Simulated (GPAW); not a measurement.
**How the form of the self-energy moves the gap of SrAlSiH (P3m1)**

Aim: compare treatments of exchange, screening and correlation for the gap of SrAlSiH (P3m1).

Calculated with GPAW 26.7.0; LDA and many-body steps on it, plane waves.

## 1. The structure

The structure is trigonal, space group P3m1 (No. 156). The conventional cell has a = 4.229 Å, b = 4.229 Å, c = 4.965 Å, α = 90.00°, β = 90.00°, γ = 120.00°. Nearest to Sr lie 3 H at 2.50 Å and 3 Si at 3.29 Å. Nearest to Al lie 1 H at 1.75 Å and 3 Si at 2.49 Å. Si has 3 Al at 2.49 Å and 3 Sr at 3.29 Å and 3 H at 3.30 Å nearest. Nearest to H lie 1 Al at 1.75 Å and 3 Sr at 2.50 Å. Farther neighbours are not listed.

Coordinates:

```xyz
4
Lattice="4.2294 0.0000 0.0000 -2.1147 3.6628 0.0000 0.0000 0.0000 4.9648" Properties=species:S:1:pos:R:3 pbc="T T T"
Sr    0.0000    0.0000    0.0009
Al    2.1147    1.2209    2.2859
Si    0.0000    2.4418    2.7541
H     2.1147    1.2209    0.5345
```

The cell and positions are those that the Materials Project relaxed with its own functionals (PBE, PBE+U or r2SCAN), kept fixed.

## 2. Empty states on the mesh, 3×3×2 mesh, 101 bands

This step: GPAW 26.7.0; DFT, LDA, plane waves, PAW.

The sums over transitions need many empty states on a uniform mesh; this step solves for them.

Input file run.py:

```python
import json
import numpy as np
from gpaw.mpi import world
from gpaw import GPAW

calc = GPAW('gs.gpw').fixed_density(kpts={'size': (3, 3, 2), 'gamma': True},
    nbands=117,
    convergence={'bands': 101},
    txt='nscf.txt')
calc.write('full.gpw', mode='all')
res = {}
kpts = calc.get_ibz_k_points()
res['kpts'] = kpts
res['eigenvalues'] = [calc.get_eigenvalues(kpt=k) for k in range(len(kpts))]
res['n_electrons'] = calc.get_number_of_electrons()

if world.rank == 0:
    with open('result.json', 'w') as f:
        json.dump(res, f, default=lambda x: x.tolist())
```

On the command line:

```sh
$ mpirun -n 4 gpaw python run.py
```

Numbers of over 12 decimals in the logs are rounded to 6 here.

What it wrote:

```text
Diagonalizing LCAO Hamiltonian
Converting LCAO to pw mode
convergence criteria:
- Maximum integral of absolute [eigenst]ate change: 4e-08 eV^2 / valence electron
maximum number of iterations: 100

SCF iterations
|iter     |     time |      energy | eigst |  dens |
|iter:   1|  |             | +4.34 |       |
|iter:   2|  |             | +3.11 |       |
|iter:   3|  |             | +1.99 |       |
[...]
|iter:  13|  |             | -6.60 |       |
|iter:  14|  |             | -7.22 |       |
|iter:  15|  |             | -7.57c|       |
SCF steps: 15
  __  _  _
 | _ |_)|_||  |
 |__||  | ||/\| - 26.7.0

Input parameters:
  mode=PW(ecut=600.0),
  convergence={'bands': 101},
  gpts=array([24, 24, 30]),
  kpts=MonkhorstPack(size=(3, 3, 2), gamma=True),
  maxiter=100,
  nbands=117,
  occupations=Occupations(name='fermi-dirac', width=0.001, fixmagmom=False),
  parallel={},
  xc=XC(name='LDA')
# Writing to full.gpw (mode='all')
  [... matrices ...]

timing:  # [seconds]
  Total: 0.079  # ━━━━━━━━━━━━━━━━━━━━━━━━━━━━━━━━━━━━━━━━━━━━━━━━━━━━━━━━━━━
```

The job ended after 12 s (4 MPI ranks of Intel Xeon Platinum 8559C (Emerald Rapids), shared host; peak memory 0.75 GiB).

Numbers from this step:

```yaml
gap: 0.9054 eV
k_of_the_valence_top: 0, 0, 0.5
k_of_the_conduction_bottom: 0.3333, 0, 0
least_direct_gap: 1.727 eV
k_points_computed: 6
lowest_point_of_the_top_converged_band_above_the_valence_top: 55.8108 eV
```

On this mesh the gap is 0.905 eV.

## 3. G0W0, Godby-Needs plasmon pole

G0W0 replaces the xc potential by the self-energy, built once from these orbitals. Only a window of levels is corrected, while the sums run over the empty bands that the input names.

This step: G0W0 with a vertex from the rALDA kernel on LDA, plane waves, PAW.

Input file run.py:

```python
import json
import numpy as np
from gpaw.mpi import world
from gpaw.response.g0w0 import G0W0

gw = G0W0('full.gpw',
    filename='gw',
    kpts=[0, 1, 2, 4],
    bands=(7, 11),
    ecut=65,
    nbands=91,
    integrate_gamma='WS',
    ppa=True,
    xc='rALDA',
    fxc_mode=None,
    fxc_modes=['GWP', 'GWS', 'GWG'],
    do_GW_too=True)
gw.calculate()
res = {mode: {k: v for k, v in r.items() if k != 'sigma_eskwn'}
       for mode, r in gw.all_results.items()}

if world.rank == 0:
    with open('result.json', 'w') as f:
        json.dump(res, f, default=lambda x: x.tolist())
```

On the command line:

```sh
$ mpirun -n 4 gpaw python run.py
```

What it wrote:

```text
Using integrator: PointIntegrator
FrequencyGridDescriptor(from 0.000+0.000j to 0.000+27.211j eV, 2 points)
Nonperiodic BCs:  [False False False]
Using integrator: PointIntegrator
FrequencyGridDescriptor(from 0.000+0.000j to 0.000+27.211j eV, 2 points)
Nonperiodic BCs:  [False False False]
  ___  _ _ _
 |   || | | |
 | | || | | |
 |__ ||_____|
 |___|

BZ k-points: Symmetries present (total): 6

  [... matrices ...]
18 k-points: 3 x 3 x 2 Monkhorst-Pack grid + [0.000000,0.000000,1/4]
6 k-points in the irreducible part of the Brillouin zone
       k-points in crystal coordinates                weights
   0:     0.00000000    0.00000000    0.00000000          1/18
   1:     0.00000000    0.00000000    0.50000000          1/18
   2:     0.33333333    0.00000000    0.00000000          6/18
   3:     0.33333333    0.00000000    0.50000000          6/18
   4:     0.33333333    0.33333333    0.00000000          2/18
   5:     0.33333333    0.33333333    0.50000000          2/18

Distributing spins, k-points and bands (1 x 4 x 4) over 4 processes
Number of blocks: 1

Quasi particle states:
k-points (IBZ indices): [0, 1, 2, 4]
Band range: (7, 11)
  [... matrices ...]
Computational parameters:
Plane wave cut-off: 65 eV
Number of bands: 91
Coulomb cutoff: None
Broadening: 0.1 eV

fxc modes: GW, GWG, GWP, GWS
Kernel: rALDA
Using Godby-Needs plasmon-pole approximation:
  Fitting energy: i*E0, E0 = 1.000 Hartree
Summing all q:

Calculating screened Coulomb potential
No Coulomb truncation
FrequencyGridDescriptor(from 0.000+0.000j to 0.000+27.211j eV, 2 points)
Removing empty qpoint cache files...

Calculating chi0 body with:
    Ground state adapter containing:
    Number of spins: 1
    Number of kpoints: 18
    Number of irreducible kpoints: 6
    Number of completely occupied states: 9
    Number of partially occupied states: 9
    Occupied states memory: 2.373046875 M / cpu

    Linear response parametrization:
    q_c: [0.0, 0.0, 0.0]
    Number of frequency points: 2
    Planewave cutoff: 65.0
    Number of bands: 91
    Number of planewaves: 85
    Broadening (eta): 1e-06
    comm.size: 4
    kncomm.size: 4
    blockcomm.size: 1

    Memory estimate of potentially large arrays:
        chi0_wGG: 0.220490 M / cpu
Integrating chi0 body.

Symmetries of q_c:
    Direct symmetries (Uq -> q): 6
    Indirect symmetries (TUq -> q): 6
In total 12 allowed symmetries.

  [... matrices ...]
6 groups of equivalent kpoints. 66.666667% reduction.

Integral kind: response function
Integrating chi0 head and wings.

Symmetries of q_c:
    Direct symmetries (Uq -> q): 6
    Indirect symmetries (TUq -> q): 6
In total 12 allowed symmetries.

  [... matrices ...]
6 groups of equivalent kpoints. 66.666667% reduction.

Integral kind: response function wings
Calculating rALDA kernel at 65.0 eV cutoff
q point 0 complete
q point 1 complete
q point 2 complete
q point 3 complete
q point 4 complete
q point 5 complete

Calculating chi0 body with:
    Ground state adapter containing:
    Number of spins: 1
    Number of kpoints: 18
    Number of irreducible kpoints: 6
[... the further q-points ...]

Results:
f:      Occupation numbers
eps:     KS-eigenvalues [eV]
vxc:     KS vxc [eV]
exx:     Exact exchange [eV]
sigma:   Self-energies [eV]
dsigma:  Self-energy derivatives
Z:       Renormalization factors
qp:      QP-energies [eV]

k-point 0 (0): (0.000, 0.000, 0.000)                GWP
band       f     eps     vxc     exx   sigma  dsigma       Z      qp
                                                                  GWP
   7   1.000   4.435 -11.981 -13.369   1.129  -0.324   0.755   4.239
   8   1.000   4.435 -11.981 -13.369   1.128  -0.324   0.755   4.239
   9   0.000   6.546 -11.326  -6.942  -4.032  -0.309   0.764   6.816
  10   0.000   8.007 -10.823  -6.122  -4.327  -0.315   0.761   8.292
                                                                  GWS
   7   1.000   4.435 -11.981 -13.369   1.583  -0.273   0.786   4.589
   8   1.000   4.435 -11.981 -13.369   1.583  -0.273   0.786   4.588
[...]
GWG
[...]
GW
[...]
k-point 1 (1): (0.000, 0.000, 0.500)                GWP
band       f     eps     vxc     exx   sigma  dsigma       Z      qp
                                                                  GWP
[...]
GWS
[...]
GWG
[...]
GW
[...]
k-point 2 (2): (0.333, 0.000, 0.000)                GWP
band       f     eps     vxc     exx   sigma  dsigma       Z      qp
                                                                  GWP
[...]
GWS
[...]
GWG
[...]
GW
[...]
k-point 3 (4): (0.333, 0.333, 0.000)                GWP
band       f     eps     vxc     exx   sigma  dsigma       Z      qp
                                                                  GWP
[...]
GWS
[...]
GWG
[...]
GW
[...]
8   1.000   4.367 -11.046 -12.015   0.860  -0.302   0.768   4.283
   9   0.000   6.094 -10.410  -6.477  -3.470  -0.271   0.787   6.458
  10   0.000   7.721 -10.325  -5.583  -4.137  -0.271   0.787   8.197
```

Run time: 63 s. Hardware: 4 MPI ranks; peak memory 2.8 GiB.

This step gave:

- gap with the vertex in the polarisability: 1.413 eV
- gap with the vertex in the self-energy: 1.556 eV
- gap with the vertex in both: 1.504 eV
- G0W0 gap on the mesh: 1.464 eV
- least direct G0W0 gap on the computed points: 2.175 eV
- Z at the valence top: 0.7723
- Z at the conduction bottom: 0.7818
- starting gap on the mesh: 0.9054 eV
- k of the valence top: 0, 0, 0.5
- k of the conduction bottom: 0.3333, 0, 0

The gap on the mesh goes from 0.91 eV to 1.46 eV, a correction of +0.56 eV.

## 4. G0W0 with rALDA vertex

Changes to run.py since step 3:

```diff
@@ -9,4 +9,4 @@
     bands=(7, 11),
-    ecut=65,
-    nbands=91,
+    ecut=39,
+    nbands=42,
     integrate_gamma='WS',
@@ -14,5 +14,3 @@
     xc='rALDA',
-    fxc_mode=None,
-    fxc_modes=['GWP', 'GWS', 'GWG'],
-    do_GW_too=True)
+    fxc_mode='GWG')
 gw.calculate()
```

On the command line:

```sh
$ mpirun -n 4 gpaw python run.py
```

What it wrote:

```text
Using integrator: PointIntegrator
FrequencyGridDescriptor(from 0.000+0.000j to 0.000+27.211j eV, 2 points)
Nonperiodic BCs:  [False False False]
Using integrator: PointIntegrator
FrequencyGridDescriptor(from 0.000+0.000j to 0.000+27.211j eV, 2 points)
Nonperiodic BCs:  [False False False]
  ___  _ _ _
 |   || | | |
 | | || | | |
 |__ ||_____|
 |___|

BZ k-points: Symmetries present (total): 6

  [... matrices ...]
18 k-points: 3 x 3 x 2 Monkhorst-Pack grid + [0.000000,0.000000,1/4]
6 k-points in the irreducible part of the Brillouin zone
       k-points in crystal coordinates                weights
   0:     0.00000000    0.00000000    0.00000000          1/18
   1:     0.00000000    0.00000000    0.50000000          1/18
   2:     0.33333333    0.00000000    0.00000000          6/18
   3:     0.33333333    0.00000000    0.50000000          6/18
   4:     0.33333333    0.33333333    0.00000000          2/18
   5:     0.33333333    0.33333333    0.50000000          2/18

Distributing spins, k-points and bands (1 x 4 x 4) over 4 processes
Number of blocks: 1

Quasi particle states:
k-points (IBZ indices): [0, 1, 2, 4]
Band range: (7, 11)
  [... matrices ...]
Computational parameters:
Plane wave cut-off: 39 eV
Number of bands: 42
Coulomb cutoff: None
Broadening: 0.1 eV

fxc modes: GWG
Kernel: rALDA
Using Godby-Needs plasmon-pole approximation:
  Fitting energy: i*E0, E0 = 1.000 Hartree
Summing all q:

Calculating screened Coulomb potential
No Coulomb truncation
FrequencyGridDescriptor(from 0.000+0.000j to 0.000+27.211j eV, 2 points)
Removing empty qpoint cache files...

Calculating chi0 body with:
    Ground state adapter containing:
    Number of spins: 1
    Number of kpoints: 18
    Number of irreducible kpoints: 6
    Number of completely occupied states: 9
[...]
[... matrices ...]
6 groups of equivalent kpoints. 66.666667% reduction.

Integral kind: response function
Integrating chi0 head and wings.

Symmetries of q_c:
    Direct symmetries (Uq -> q): 6
    Indirect symmetries (TUq -> q): 6
In total 12 allowed symmetries.

  [... matrices ...]
6 groups of equivalent kpoints. 66.666667% reduction.

Integral kind: response function wings
Calculating rALDA kernel at 39.0 eV cutoff
q point 0 complete
q point 1 complete
q point 2 complete
q point 3 complete
q point 4 complete
q point 5 complete

Calculating chi0 body with:
    Ground state adapter containing:
    Number of spins: 1
    Number of kpoints: 18
    Number of irreducible kpoints: 6
[... the further q-points ...]

Results:
f:      Occupation numbers
eps:     KS-eigenvalues [eV]
vxc:     KS vxc [eV]
exx:     Exact exchange [eV]
sigma:   Self-energies [eV]
dsigma:  Self-energy derivatives
Z:       Renormalization factors
qp:      QP-energies [eV]

k-point 0 (0): (0.000, 0.000, 0.000)                GWG
band       f     eps     vxc     exx   sigma  dsigma       Z      qp
                                                                  GWG
   7   1.000   4.435 -11.981 -13.369   1.825  -0.284   0.779   4.776
   8   1.000   4.435 -11.981 -13.369   1.826  -0.284   0.779   4.776
   9   0.000   6.546 -11.326  -6.942  -3.238  -0.266   0.790   7.451
[...]
k-point 1 (1): (0.000, 0.000, 0.500)                GWG
band       f     eps     vxc     exx   sigma  dsigma       Z      qp
                                                                  GWG
[...]
k-point 2 (2): (0.333, 0.000, 0.000)                GWG
band       f     eps     vxc     exx   sigma  dsigma       Z      qp
                                                                  GWG
[...]
k-point 3 (4): (0.333, 0.333, 0.000)                GWG
band       f     eps     vxc     exx   sigma  dsigma       Z      qp
                                                                  GWG
[...]
9   0.000   6.094 -10.410  -6.477  -2.931  -0.251   0.800   6.895
  10   0.000   7.721 -10.325  -5.583  -3.553  -0.247   0.802   8.674
```

Elapsed: 16 s, on 4 MPI ranks; peak memory 2 GiB.

Numbers from this step:

```yaml
quasiparticle_gap_on_the_mesh: 1.447 eV
least_direct_quasiparticle_gap_on_the_computed_points: 2.151 eV
z_at_the_valence_top: 0.7873
z_at_the_conduction_bottom: 0.7944
starting_gap_on_the_mesh: 0.9054 eV
k_of_the_valence_top: 0, 0, 0.5
k_of_the_conduction_bottom: 0.3333, 0, 0
```

Against G0W0 in GPAW (3×3×2 mesh, 91 bands, screening to 65 eV, Godby-Needs plasmon pole), the gap moves by −0.018 eV.

## 5. The runs together

Times are wall times on 4 MPI ranks of Intel Xeon Platinum 8559C (Emerald Rapids), shared host, good to a factor of about two.

```
                           run   mesh  bands  screening cutoff (eV)  DFT gap (eV)  gap on the mesh (eV)  direct (eV)  time
G0W0, Godby-Needs plasmon pole  3×3×2     91                     65         0.905                 1.464        2.175  63 s
        G0W0 with rALDA vertex  3×3×2     42                     39         0.905                 1.447        2.151  16 s
```

## 6. What came out

| Quantity | Value |
| --- | --- |
| G0W0, Godby-Needs plasmon pole | 1.464 eV |
| G0W0 with rALDA vertex | 1.447 eV |
| known limits | not at the basis limit; no spin-orbit coupling; coarse k mesh |

**Reading.** G0W0 with rALDA vertex: −0.018 eV against G0W0, Godby-Needs plasmon pole, at other bands or cutoff, so not like for like. With the rALDA kernel as a vertex the gap is 1.41 eV (in the polarisability), 1.56 eV (in the self-energy) and 1.50 eV (in both), against 1.46 eV without. Bands and cutoff are finite, so the gap is not at the basis limit. The miss can reach some tenths of an eV and take either sign; the mesh is an error of its own. These stock PAW sets were not made for GW. The 3×3×2 mesh is coarse for this cell, which bears on the long-range parts of exchange and screening. Mesh or cutoff lie under what a gap needs, so these runs test behaviour and cost; their gaps are not to be quoted. The many-body steps are scalar-relativistic: spin-orbit coupling is not in them.

[Paths, hosts, dates, memory and timing lines, banners, echoed tables and standing remarks are left out of the program output.]

[Logs are printed without paths, hosts, clocks, repeated set-up lines and the standing remarks that a program may print on its own settings, such as how far it seeks lower states.]

[Runs of the session that timed out or met a known fault of the program may be left out.]

[Hosts, paths, dates, database ids (printed as entryN), source tags and the programs' standing remarks are cut or masked in the printed files.]
